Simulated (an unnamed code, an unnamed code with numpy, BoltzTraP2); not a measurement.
# TlCl: deformation potentials from strained cells

Wanted: volume and shear deformation potentials of TlCl, with elastic constants from the same runs. The cell was relaxed beforehand at this level; its volume lies 10.9 % under that of the starting entry.

Method: DFT LDA, scalar-relativistic, plane waves, PAW, in the unnamed code.

Most raw output is cut from this account.

### 1. The starting structure

Symmetry: Fm-3m, No. 225, cubic system. The conventional cell has a = 6.197 Å, b = 6.197 Å, c = 6.197 Å, α = 90.00°, β = 90.00°, γ = 90.00°. Nearest to Tl lie 6 Cl at 3.10 Å. Nearest to Cl lie 6 Tl at 3.10 Å. Farther neighbours and most contacts between anions are not listed.

### 2. Tight relaxation

The runs that follow take small differences, which need a base closer to rest than an ordinary relaxation gives.

File input.yaml:

```yaml
crystal:
  lattice:
    - [0.0, 3.0984315778, 3.0984315778]
    - [3.0984315778, 0.0, 3.0984315778]
    - [3.0984315778, 3.0984315778, 0.0]
  atoms:
    - { symbol: Tl, position: [0.0, 0.0, 0.0] }
    - { symbol: Cl, position: [0.5, 0.5, 0.5] }
kpoints:
  mp_grid: { grid: [8, 8, 8] }
hamiltonian:
  xc: lda
scf:
  occupations: { method: fixed }
output:
  forces: true
  stress: true
  eigenvalues: true
relax:
  adjacent_minimum: "off"
  f_tol: 0.001
  max_steps: 60
  cell: { stress_tol: 0.01 }
```

On the command line:

```bash
$ dft run input.yaml --threads 2 --pin off --max-ram 5120MiB --backend cpu --events-out ev --progress --plain --runs-dir out
```

It took 1.6 s on 2 threads of Arm Neoverse V1, shared host; peak memory 0.31 GiB.

Little changed from the start: no atom moved by 0.005 Å and no cell edge by 0.1 %.

Numbers from this step:

```yaml
free_energy: -12192.4045 eV
pressure: -0.002286 GPa
energy_per_atom: -6096.2023 eV
volume_per_atom: 29.75 Å³
vbm_k: 0, 0, -0.5
cbm_k: 0, 0, -0.5
gap_on_the_ground_state_mesh: 1.725 eV
direct_gap_on_the_ground_state_mesh: 1.725 eV
```

### 3. Curvature at the band edges

Central differences along 13 directions give the curvature at each extremum. Two step lengths are used, which the caption names.

input.yaml, the sections that differ from step 2:

```yaml
scf:
  occupations: { method: gaussian, width: 0.01 }
  n_extra_bands: 8
output:
  eigenvalues: true
  eigenstates:
    kpoints:
      - [0.0, 0.0, -0.5]
      - [0.0, 0.003945046, -0.496054954]
      - [0.003945046, 0.0, -0.496054954]
      - [0.003945046, 0.003945046, -0.5]
      - [0.002789569, 0.002789569, -0.494420863]
      - [-0.002789569, 0.002789569, -0.5]
      - [0.002789569, 0.005579137, -0.497210431]
      - [-0.002789569, 0.0, -0.497210431]
      [... 98 more points cut here ...]
checkpoint:
  read: start.run
  write: ck
  compress: false
  write_wavefunctions: false
  write_every: 100000
# crystal, kpoints, hamiltonian: as in step 2
# relax: removed
```

Wall time 2.4 s (2 threads); peak memory 0.3 GiB.

Numbers from this step:

```yaml
gap: 1.725 eV
least_direct_gap_at_the_extrema: 1.725 eV
```

Principal masses from central differences at 0.008 and 0.03 1/Å; none where several bands meet, where no mass tensor could be fitted or where the gap at the point is too small for a parabola. Band extrema:

| band | point | k1 | k2 | k3 | valleys in the zone | degeneracy | E - E_VBM (eV) | direct gap there (eV) | m1 (m_e) | m2 (m_e) | m3 (m_e) | DOS mass of one valley (m_e) | conductivity mass (m_e) | non-parabolicity (1/eV) |
| --- | --- | --- | --- | --- | --- | --- | --- | --- | --- | --- | --- | --- | --- | --- |
| conduction | L | 0 | 0 | -0.5 | 4 | 1 | 1.725 | 1.725 | 0.227 | 0.334 | 0.334 | 0.294 | 0.289 | - |
| valence | L | 0 | 0 | -0.5 | 4 | 1 | 0 | 1.725 | 0.301 | 0.372 | 0.372 | 0.346 | 0.345 | - |

The refined gap is 1.725 eV, within a few meV of the value on the ground-state mesh. Spin–orbit coupling is left out, and with these heavy atoms it can move the edges and change the masses.

### 4. Strained cell: uniform, +0.5 %

Uniform scaling of the cell gives the volume potentials and the stiffness against it.

The cell differs from the one that the last finished run ended in (a 4.382 → 4.404 Å, b 4.382 → 4.404 Å, c 4.382 → 4.404 Å).

File input.yaml:

```yaml
crystal:
  lattice:
    - [0.0, 3.1139237357, 3.1139237357]
    - [3.1139237357, 0.0, 3.1139237357]
    - [3.1139237357, 3.1139237357, 0.0]
  atoms:
    - { symbol: Tl, position: [0.0, 0.0, 0.0] }
    - { symbol: Cl, position: [0.5, 0.5, 0.5] }
kpoints:
  mp_grid: { grid: [6, 6, 6] }
hamiltonian:
  xc: lda
scf:
  occupations: { method: gaussian, width: 0.01 }
  n_extra_bands: 6
output:
  forces: true
  stress: true
  eigenvalues: true
  eigenstates:
    kpoints:
      - [0.0, 0.5, 0.0]
      - [0.5, 0.0, 0.0]
      - [0.0, 0.0, 0.5]
      - [0.5, 0.5, 0.5]
      - [0.0, 0.5, 0.0]
      - [0.5, 0.0, 0.0]
      - [0.0, 0.0, 0.5]
      - [0.5, 0.5, 0.5]
  write_potential: true
  volumetric_format: npy
```

The job ended after 0.93 s (2 threads; peak memory 0.28 GiB).

From the run's Fermi level; bands 1 to 10 are filled. Levels at the listed points:

| k1 | k2 | k3 | band 8 (eV) | band 9 (eV) | band 10 (eV) | band 11 (eV) | band 12 (eV) | band 13 (eV) |
| --- | --- | --- | --- | --- | --- | --- | --- | --- |
| 0 | 0.5 | 0 | -3.016 | -3.016 | -0.8945 | 0.8945 | 3.467 | 3.467 |
| 0.5 | 0 | 0 | -3.016 | -3.016 | -0.8945 | 0.8945 | 3.467 | 3.467 |
| 0 | 0 | 0.5 | -3.016 | -3.016 | -0.8945 | 0.8945 | 3.467 | 3.467 |
| 0.5 | 0.5 | 0.5 | -3.016 | -3.016 | -0.8945 | 0.8945 | 3.467 | 3.467 |
| 0 | 0.5 | 0 | -3.016 | -3.016 | -0.8945 | 0.8945 | 3.467 | 3.467 |
| 0.5 | 0 | 0 | -3.016 | -3.016 | -0.8945 | 0.8945 | 3.467 | 3.467 |
| 0 | 0 | 0.5 | -3.016 | -3.016 | -0.8945 | 0.8945 | 3.467 | 3.467 |
| 0.5 | 0.5 | 0.5 | -3.016 | -3.016 | -0.8945 | 0.8945 | 3.467 | 3.467 |

The pressure is -0.42 GPa.

The run ends at a pressure of -0.42 GPa.

### 5. Strained cell: uniform, -0.5 %

The opposite sign, so that central differences cancel the even orders.

The cell differs from the one that the last finished run ended in (a 4.404 → 4.360 Å, b 4.404 → 4.360 Å, c 4.404 → 4.360 Å).

input.yaml: that of step 4 with these lines changed.

```diff
@@ -2,5 +2,5 @@
   lattice:
-    - [0.0, 3.1139237357, 3.1139237357]
-    - [3.1139237357, 0.0, 3.1139237357]
-    - [3.1139237357, 3.1139237357, 0.0]
+    - [0.0, 3.0829394199, 3.0829394199]
+    - [3.0829394199, 0.0, 3.0829394199]
+    - [3.0829394199, 3.0829394199, 0.0]
   atoms:
```

Elapsed: 0.83 s, on 2 threads; peak memory 0.28 GiB; 1.5 s of CPU time.

From the run's Fermi level; bands 1 to 10 are filled. Levels at the listed points:

| k1 | k2 | k3 | band 8 (eV) | band 9 (eV) | band 10 (eV) | band 11 (eV) | band 12 (eV) | band 13 (eV) |
| --- | --- | --- | --- | --- | --- | --- | --- | --- |
| 0 | 0.5 | 0 | -3.11 | -3.11 | -0.8294 | 0.8294 | 3.444 | 3.444 |
| 0.5 | 0 | 0 | -3.11 | -3.11 | -0.8294 | 0.8294 | 3.444 | 3.444 |
| 0 | 0 | 0.5 | -3.11 | -3.11 | -0.8294 | 0.8294 | 3.444 | 3.444 |
| 0.5 | 0.5 | 0.5 | -3.11 | -3.11 | -0.8294 | 0.8294 | 3.444 | 3.444 |
| 0 | 0.5 | 0 | -3.11 | -3.11 | -0.8294 | 0.8294 | 3.444 | 3.444 |
| 0.5 | 0 | 0 | -3.11 | -3.11 | -0.8294 | 0.8294 | 3.444 | 3.444 |
| 0 | 0 | 0.5 | -3.11 | -3.11 | -0.8294 | 0.8294 | 3.444 | 3.444 |
| 0.5 | 0.5 | 0.5 | -3.11 | -3.11 | -0.8294 | 0.8294 | 3.444 | 3.444 |

The pressure is 0.47 GPa.

The run ends at a pressure of 0.47 GPa.

### 6. Strained cell: along z, +0.5 %

A stretch along z lowers the symmetry: it can split degenerate edges and shift valleys on the z axis against those on x and y.

The cell differs from the one that the last finished run ended in (a 4.360 → 4.393 Å, b 4.360 → 4.393 Å, c 4.360 → 4.382 Å).

input.yaml: that of step 5 with these lines changed.

```diff
@@ -2,5 +2,5 @@
   lattice:
-    - [0.0, 3.0829394199, 3.0829394199]
-    - [3.0829394199, 0.0, 3.0829394199]
-    - [3.0829394199, 3.0829394199, 0.0]
+    - [0.0, 3.0984315778, 3.1139237357]
+    - [3.0984315778, 0.0, 3.1139237357]
+    - [3.0984315778, 3.0984315778, 0.0]
   atoms:
```

The job ended after 1.2 s (2 threads; peak memory 0.3 GiB; 2.2 s of CPU time).

From the run's Fermi level; bands 1 to 10 are filled. Levels at the listed points:

| k1 | k2 | k3 | band 8 (eV) | band 9 (eV) | band 10 (eV) | band 11 (eV) | band 12 (eV) | band 13 (eV) |
| --- | --- | --- | --- | --- | --- | --- | --- | --- |
| 0 | 0.5 | 0 | -3.051 | -3.043 | -0.8731 | 0.8731 | 3.445 | 3.475 |
| 0.5 | 0 | 0 | -3.051 | -3.043 | -0.8731 | 0.8731 | 3.445 | 3.475 |
| 0 | 0 | 0.5 | -3.051 | -3.043 | -0.8731 | 0.8731 | 3.445 | 3.475 |
| 0.5 | 0.5 | 0.5 | -3.051 | -3.043 | -0.8731 | 0.8731 | 3.445 | 3.475 |
| 0 | 0.5 | 0 | -3.051 | -3.043 | -0.8731 | 0.8731 | 3.445 | 3.475 |
| 0.5 | 0 | 0 | -3.051 | -3.043 | -0.8731 | 0.8731 | 3.445 | 3.475 |
| 0 | 0 | 0.5 | -3.051 | -3.043 | -0.8731 | 0.8731 | 3.445 | 3.475 |
| 0.5 | 0.5 | 0.5 | -3.051 | -3.043 | -0.8731 | 0.8731 | 3.445 | 3.475 |

At this level the gap is 1.75 eV on the k-mesh of the self-consistent run, which can miss the band edges.

### 7. Strained cell: along z, -0.5 %

The cell differs from the one that the last finished run ended in (a 4.393 → 4.371 Å, b 4.393 → 4.371 Å, γ 59.8 → 60.2°).

input.yaml: that of step 6 with these lines changed.

```diff
@@ -2,4 +2,4 @@
   lattice:
-    - [0.0, 3.0984315778, 3.1139237357]
-    - [3.0984315778, 0.0, 3.1139237357]
+    - [0.0, 3.0984315778, 3.0829394199]
+    - [3.0984315778, 0.0, 3.0829394199]
     - [3.0984315778, 3.0984315778, 0.0]
```

It took 1.2 s on 2 threads; peak memory 0.3 GiB; 2.2 s of CPU time.

From the run's Fermi level; bands 1 to 10 are filled. Levels at the listed points:

| k1 | k2 | k3 | band 8 (eV) | band 9 (eV) | band 10 (eV) | band 11 (eV) | band 12 (eV) | band 13 (eV) |
| --- | --- | --- | --- | --- | --- | --- | --- | --- |
| 0 | 0.5 | 0 | -3.082 | -3.075 | -0.8514 | 0.8514 | 3.436 | 3.467 |
| 0.5 | 0 | 0 | -3.082 | -3.075 | -0.8514 | 0.8514 | 3.436 | 3.467 |
| 0 | 0 | 0.5 | -3.082 | -3.075 | -0.8514 | 0.8514 | 3.436 | 3.467 |
| 0.5 | 0.5 | 0.5 | -3.082 | -3.075 | -0.8514 | 0.8514 | 3.436 | 3.467 |
| 0 | 0.5 | 0 | -3.082 | -3.075 | -0.8514 | 0.8514 | 3.436 | 3.467 |
| 0.5 | 0 | 0 | -3.082 | -3.075 | -0.8514 | 0.8514 | 3.436 | 3.467 |
| 0 | 0 | 0.5 | -3.082 | -3.075 | -0.8514 | 0.8514 | 3.436 | 3.467 |
| 0.5 | 0.5 | 0.5 | -3.082 | -3.075 | -0.8514 | 0.8514 | 3.436 | 3.467 |

The run ends at a pressure of 0.16 GPa.

### 8. Strained cell: shear along [111], +0.5 %

A shear along [111] gives the trigonal potential and C44.

The cell differs from the one that the last finished run ended in (a 4.371 → 4.404 Å, b 4.371 → 4.404 Å, c 4.382 → 4.404 Å, α 59.9 → 59.3°, β 59.9 → 59.3°, γ 60.2 → 59.3°).

input.yaml: that of step 7 with these lines changed.

```diff
@@ -2,5 +2,5 @@
   lattice:
-    - [0.0, 3.0984315778, 3.0829394199]
-    - [3.0984315778, 0.0, 3.0829394199]
-    - [3.0984315778, 3.0984315778, 0.0]
+    - [0.0309843158, 3.1139237357, 3.1139237357]
+    - [3.1139237357, 0.0309843158, 3.1139237357]
+    - [3.1139237357, 3.1139237357, 0.0309843158]
   atoms:
```

It took 1.2 s on 2 threads; peak memory 0.3 GiB.

From the run's Fermi level; bands 1 to 10 are filled. Levels at the listed points:

| k1 | k2 | k3 | band 8 (eV) | band 9 (eV) | band 10 (eV) | band 11 (eV) | band 12 (eV) | band 13 (eV) |
| --- | --- | --- | --- | --- | --- | --- | --- | --- |
| 0 | 0.5 | 0 | -3.079 | -3.062 | -0.8732 | 0.8449 | 3.397 | 3.459 |
| 0.5 | 0 | 0 | -3.079 | -3.062 | -0.8732 | 0.8449 | 3.397 | 3.459 |
| 0 | 0 | 0.5 | -3.079 | -3.062 | -0.8732 | 0.8449 | 3.397 | 3.459 |
| 0.5 | 0.5 | 0.5 | -3.048 | -3.048 | -0.8448 | 0.8991 | 3.534 | 3.534 |
| 0 | 0.5 | 0 | -3.079 | -3.062 | -0.8732 | 0.8449 | 3.397 | 3.459 |
| 0.5 | 0 | 0 | -3.079 | -3.062 | -0.8732 | 0.8449 | 3.397 | 3.459 |
| 0 | 0 | 0.5 | -3.079 | -3.062 | -0.8732 | 0.8449 | 3.397 | 3.459 |
| 0.5 | 0.5 | 0.5 | -3.048 | -3.048 | -0.8448 | 0.8991 | 3.534 | 3.534 |

The run ends at a pressure of 0.00 GPa.

### 9. Strained cell: shear along [111], -0.5 %

The cell differs from the one that the last finished run ended in (a 4.404 → 4.360 Å, b 4.404 → 4.360 Å, c 4.404 → 4.360 Å, α 59.3 → 60.7°, β 59.3 → 60.7°, γ 59.3 → 60.7°).

input.yaml: that of step 8 with these lines changed.

```diff
@@ -2,5 +2,5 @@
   lattice:
-    - [0.0309843158, 3.1139237357, 3.1139237357]
-    - [3.1139237357, 0.0309843158, 3.1139237357]
-    - [3.1139237357, 3.1139237357, 0.0309843158]
+    - [-0.0309843158, 3.0829394199, 3.0829394199]
+    - [3.0829394199, -0.0309843158, 3.0829394199]
+    - [3.0829394199, 3.0829394199, -0.0309843158]
   atoms:
```

Run time: 1.2 s. Hardware: 2 threads; peak memory 0.3 GiB.

From the run's Fermi level; bands 1 to 10 are filled. Levels at the listed points:

| k1 | k2 | k3 | band 8 (eV) | band 9 (eV) | band 10 (eV) | band 11 (eV) | band 12 (eV) | band 13 (eV) |
| --- | --- | --- | --- | --- | --- | --- | --- | --- |
| 0 | 0.5 | 0 | -3.049 | -3.032 | -0.8399 | 0.89 | 3.468 | 3.533 |
| 0.5 | 0 | 0 | -3.049 | -3.032 | -0.8399 | 0.89 | 3.468 | 3.533 |
| 0 | 0 | 0.5 | -3.049 | -3.032 | -0.8399 | 0.89 | 3.468 | 3.533 |
| 0.5 | 0.5 | 0.5 | -3.063 | -3.063 | -0.8689 | 0.8398 | 3.392 | 3.392 |
| 0 | 0.5 | 0 | -3.049 | -3.032 | -0.8399 | 0.89 | 3.468 | 3.533 |
| 0.5 | 0 | 0 | -3.049 | -3.032 | -0.8399 | 0.89 | 3.468 | 3.533 |
| 0 | 0 | 0.5 | -3.049 | -3.032 | -0.8399 | 0.89 | 3.468 | 3.533 |
| 0.5 | 0.5 | 0.5 | -3.063 | -3.063 | -0.8689 | 0.8398 | 3.392 | 3.392 |

The run ends at a pressure of 0.00 GPa.

### 10. Deformation potentials

Levels of different cells share no zero. Differences between bands need none; single edges are taken against the potential at the nuclei.

This step: DFT LDA, scalar-relativistic, plane waves, PAW (unnamed code with numpy post-processing).

This step gave:

* bulk modulus: 29.4 GPa
* conduction volume potential: -0.004 eV, from the electrostatic potential at the nuclei
* valence volume potential: -4.343 eV, from the electrostatic potential at the nuclei
* C11: 66.3 GPa
* C12: 11 GPa
* C44: 2.7 GPa
* Ξu of the L valleys: 3.917 eV, Herring-Vogt Xi_u of that conduction valley
* volume deformation potential of the gap: 4.338 eV, dE_gap/dlnV
* pressure coefficient of the gap: -147.4 meV/GPa

Central differences at +-0.005; hydro per unit volume strain; trig: xy = yz = xz; mean over a degenerate set; potential at the nuclei: smooth potential under a Gaussian of 0.2 Å, mean over atoms; neither reference gives absolute potentials. Deformation, by row:

| strain | band | point | kx (Å⁻¹) | ky (Å⁻¹) | kz (Å⁻¹) | dE/d(strain), from the electrostatic potential at the nuclei (eV) | the same from the deepest semicore band (eV) | lowest branch less the mean (eV) | highest branch less the mean (eV) |
| --- | --- | --- | --- | --- | --- | --- | --- | --- | --- |
| hydro | conduction | L | -0.507 | 0.507 | -0.507 | -0.004 | - | - | - |
| hydro | valence | L | -0.507 | 0.507 | -0.507 | -4.343 | - | - | - |
| zz | conduction | L | -0.507 | 0.507 | -0.507 | -0.004 | - | - | - |
| zz | valence | L | -0.507 | 0.507 | -0.507 | -4.344 | - | - | - |
| trig | conduction | L | -0.507 | 0.507 | -0.507 | -2.615 | - | - | - |
| trig | conduction | L | -0.507 | -0.507 | -0.507 | 7.83 | - | - | - |
| trig | valence | L | -0.507 | 0.507 | -0.507 | -1.435 | - | - | - |
| trig | valence | L | -0.507 | -0.507 | -0.507 | 4.301 | - | - | - |

One per cent more volume, by uniform scaling, moves the gap of 1.73 eV by +43 meV.

### 11. Outcome

| Quantity | Value |
| --- | --- |
| bulk modulus | 29.4 GPa |
| conduction volume potential | -0.004 eV, from the electrostatic potential at the nuclei |
| valence volume potential | -4.343 eV, from the electrostatic potential at the nuclei |
| C11 | 66.3 GPa |
| C12 | 11 GPa |
| C44 | 2.7 GPa |
| Ξu of the L valleys | 3.917 eV, Herring-Vogt Xi_u of that conduction valley |
| volume deformation potential of the gap | 4.338 eV, dE_gap/dlnV |
| pressure coefficient of the gap | -147.4 meV/GPa |

In words: The gap changes by 4.34 eV per unit of uniform volume strain, and by -147 meV per GPa of hydrostatic pressure. Uniform shrinking of the cell narrows the gap. A shear along [111] splits the equivalent conduction valleys, which repopulates them and changes the conductivity mass. Differences between bands need no reference. Shifts of a single edge depend on the reference, and the one used here is not absolute. Spin–orbit coupling is left out, which can shift and split bands of the heavier elements.

[Launcher and loader lines and one remark on files are left out of these logs.]

[Logs are printed without paths, hosts, clocks, repeated set-up lines and the standing remarks that a program may print on its own settings, such as how far it seeks lower states.]

[Hosts, paths, dates, database ids (printed as entryN), source tags and the programs' standing remarks are cut or masked in the printed files.]
